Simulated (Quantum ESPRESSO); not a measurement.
# Reciprocal-lattice vectors, real-space grid and wave-function memory for a plane-wave calculation of tetragonal MnCuAs

Before a plane-wave calculation is started, its size can be estimated from the cell and two cutoffs. For tetragonal MnCuAs, with six atoms in the cell, how many reciprocal-lattice vectors does the density need, how fine must the real-space grid be, and how much memory do the wave functions take? The first attempt at the real-space grid below contains an error, which is found and corrected further on.

## From a cutoff to a number of vectors

In a periodic crystal a wave function is a sum of plane waves,

$$\psi_{\mathbf k}(\mathbf r)=\frac{1}{\sqrt V}\sum_{\mathbf G}c_{\mathbf k+\mathbf G}\,e^{i(\mathbf k+\mathbf G)\cdot\mathbf r},\qquad \frac{\hbar^2|\mathbf k+\mathbf G|^2}{2m_0}\le E_c .$$

The density contains the product

$$\psi_{\mathbf k}^*\psi_{\mathbf k}=\frac1V\sum_{\mathbf G,\mathbf G'}c^*_{\mathbf k+\mathbf G}\,c_{\mathbf k+\mathbf G'}\,e^{i(\mathbf G'-\mathbf G)\cdot\mathbf r}.$$

Two vectors inside a sphere of radius $G_c$ differ by at most $2G_c$. Energy goes as the square of the length, so this product needs $E_\rho=4E_c$. Ultrasoft potentials, such as those used here, add augmentation charges near the nuclei. These vary more sharply and call for a larger ratio.

The density vectors satisfy $\hbar^2G^2/2m_0\le E_\rho$ and fill a sphere of radius

$$G_\rho=\sqrt{\frac{E_\rho}{\hbar^2/2m_0}} .$$

The reciprocal cell has volume $(2\pi)^3/V$, and each vector owns one such cell. The approximation is to replace the count of lattice points by a volume:

$$N_G\approx\frac{V}{(2\pi)^3}\int_0^{G_\rho}4\pi G^2\,dG=\frac{V}{8\pi^3}\,\frac{4\pi G_\rho^3}{3}=\frac{VG_\rho^3}{6\pi^2}.$$

The wave-function sphere is centred on $-\mathbf k$, but its volume doesn't depend on $\mathbf k$. The same formula with $E_c$ therefore gives the typical number of plane waves at a k-point,

$$N_{pw}\approx\frac{N_G}{(E_\rho/E_c)^{3/2}} .$$

The starting structure was taken from the Materials Project. The cell and the settings are these:

| quantity | symbol | value | unit | origin |
| --- | --- | --- | --- | --- |
| volume of the cell | $V$ | 87.71 | Å³ | from the cell |
| length of cell vector 1 | $∣a_1∣$ | 3.699 | Å | from the cell |
| length of cell vector 2 | $∣a_2∣$ | 3.699 | Å | from the cell |
| length of cell vector 3 | $∣a_3∣$ | 6.408 | Å | from the cell |
| cutoff of the wave functions | $E_c$ | 544.2 | eV | setting of the run |
| cutoff of the density | $E_\rho$ | 3810 | eV | setting of the run |
| potentials | $\text{set}$ | GBRV 1.5 LDA | – | setting of the run |
| states at each k-point | $N_b$ | 51 | – | computed [1] |
| irreducible k-points | $N_k$ | 45 | – | computed [1] |
| spin channels | $N_s$ | 1 | – | setting of the run |
| hardware | $\text{host}$ | Arm Neoverse V1, 4 processes in 4 pools of k-points | – | computed [1] |

[1] Computed: Quantum ESPRESSO 7.5, DFT, LDA, plane waves with GBRV 1.5 LDA potentials, no spin-orbit coupling.

Constants: $\hbar^2/2m_0$ = 3.81 eV Å².

The ratio of the cutoffs is

$$\frac{E_\rho}{E_c}=\frac{3810\ \text{eV}}{544.2\ \text{eV}}=7.00,$$

which leaves room above 4 for the augmentation charges. The radius is

$$G_\rho=\sqrt{\frac{3810\ \text{eV}}{3.81\ \text{eV Å}^2}}=31.623\ \text{Å}^{-1},$$

and the number of density vectors is

$$N_G=\frac{87.71\ \text{Å}^3\times(31.623\ \text{Å}^{-1})^3}{6\pi^2}=\frac{2.774\times10^{6}}{6\pi^2}=46840 .$$

For the wave functions,

$$N_{pw}=\frac{46840}{7.00^{3/2}}=2530 .$$

## A first attempt at the grid

The grid must hold every index $m_i$ from its most negative to its most positive value, which takes $2m_i+1$ points. That number is then raised to the next one with no prime factor above 5, which suits the fast Fourier transform.

The cell is orthogonal, so the reciprocal vectors along the first axis are spaced by $2\pi/|a_1|$. Dividing $G_\rho$ by this spacing gives the number of steps across the sphere, and half of them lie on each side of the origin:

$$m_1=\frac12\,\frac{31.623\ \text{Å}^{-1}}{2\pi/(3.699\ \text{Å})}=9.308 .$$

The integer part is 9, which needs 19 points, raised to 20. The second axis has the same length and also gets 20. The same rule gives an index of about 16 along the third axis, hence 33 points, raised to 36.

## The check that fails

A grid can carry only as many independent Fourier coefficients as it has points. A grid of $20\times20\times36$ has about 14 thousand points, while the density sphere holds 46840 vectors. The grid is too small.

The fault is the factor one half. $G_\rho$ is the radius of the sphere, not its diameter, so dividing it by the spacing already counts the steps on one side of the origin. The bound follows directly from the definition of a reciprocal-lattice vector:

$$\mathbf G\cdot\mathbf a_i=2\pi m_i,\qquad |\mathbf G\cdot\mathbf a_i|\le G_\rho|a_i|\quad\Rightarrow\quad |m_i|\le\frac{G_\rho|a_i|}{2\pi}.$$

This form also holds for skewed cells.

## The corrected grid

Along the first two axes,

$$m_1=m_2=\frac{31.623\ \text{Å}^{-1}\times3.699\ \text{Å}}{2\pi}=18.62 .$$

The integer part, 18, needs 37 points. The numbers 37, 38 and 39 each contain a prime factor above 5, so $n_1=n_2=40$.

Along the third axis,

$$m_3=\frac{31.623\ \text{Å}^{-1}\times6.408\ \text{Å}}{2\pi}=32.25 .$$

The integer part, 32, needs 65 points, and the next permitted number is $n_3=72$.

The share of the grid filled by the sphere is now

$$f=\frac{N_G}{n_1n_2n_3}=\frac{46840}{40\times40\times72}=0.407 .$$

It is below one, as it must be. A sphere fills $\pi/6$, about 0.52, of the box that just encloses it; raising the grid sizes accounts for the rest of the empty space.

## Memory for the wave functions

Each coefficient is a complex double of 16 bytes. One k-point therefore takes

$$16N_{pw}N_b=16\times2530\times51=2.064\times10^{6}\ \text{bytes}.$$

For all k-points and the single spin channel, with $2^{20}$ bytes to the MiB,

$$M_\psi=\frac{16N_{pw}N_bN_kN_s}{2^{20}}=\frac{2.064\times10^{6}\times45\times1}{2^{20}}=88.6\ \text{MiB}.$$

## Against the program's own figures

The references come from a full density-functional calculation in the local-density approximation, run with the same cell and cutoffs. The cell in that run carried a small extra electronic charge, which doesn't enter the vector count or the grid.

| quantity | by hand | reference | unit | hand value less reference |
| --- | --- | --- | --- | --- |
| vectors of the density, against the program's count | 46840 | 47069 (a) | – | −230 (−0.5 %) |
| grid along vector 1, against the grid used | 40 | 40 (a) | – | 0 |
| grid along vector 2, against the grid used | 40 | 40 (a) | – | 0 |
| grid along vector 3, against the grid used | 72 | 72 (a) | – | 0 |
| wave functions, beside the peak memory of the run | 88.6 | 520 (a) | MiB | −431 (factor 0.17) |

(a) Full calculation, as in [1].

The volume estimate is 0.5 % low in the number of vectors. This is the expected scatter of lattice points about a smooth volume: a shift of the sphere's surface by only about 0.05 Å⁻¹, a few hundredths of a lattice spacing, would make up the difference. Symmetry adds to the scatter, because vectors related by symmetry, up to 16 in a set for this tetragonal lattice, have equal length and enter the sphere together. The relative scatter shrinks for larger cells.

The grid agrees in all three directions. These comparisons test the counting, not whether the cutoffs are high enough for a converged energy or force.

The memory figures describe different things. The wave functions, if all are stored, take about one sixth as much as the peak, which includes grids, augmentation tables, the mixing history and work arrays. One complex array on the full grid takes only about 2 MiB, so a few such arrays cannot explain the remainder. Which of the other items dominates is not settled here. Nor need all the wave functions be in memory at the peak, since those of idle k-points may be kept on disk.

For this run, then, the density needs about 47 thousand vectors and a $40\times40\times72$ grid, and the wave functions take roughly 90 MiB if all are stored. The peak memory, rather than the wave-function estimate, should decide the choice of machine. If more accuracy is needed, raising $E_\rho$ alone adds only grid work, whereas raising $E_c$ makes every matrix operation dearer.

## The next calculation

Manganese compounds of this kind commonly order magnetically, so the next step is a calculation with two spin channels and a relaxed cell. With the same bands and k-points, the second channel doubles the wave-function memory and leaves $N_G$ and the grid unchanged. Relaxing the cell changes $N_G$ and $N_{pw}$ in proportion to $V$. The grid would stay the same for an expansion of a few per cent in length, because its raised sizes already have room for indices up to 19 and 35. A contraction is different: if the third axis shrank by one per cent, $m_3$ would fall below 32, and 64 points would be enough along it.

Measured cost: 47 s on 4 MPI ranks of Arm Neoverse V1, shared host (Quantum ESPRESSO's pw.x, SCF, LDA, MnCuAs, 6 atoms, charge -0.4, k-mesh 8×8×4, cutoff 544.2 eV).
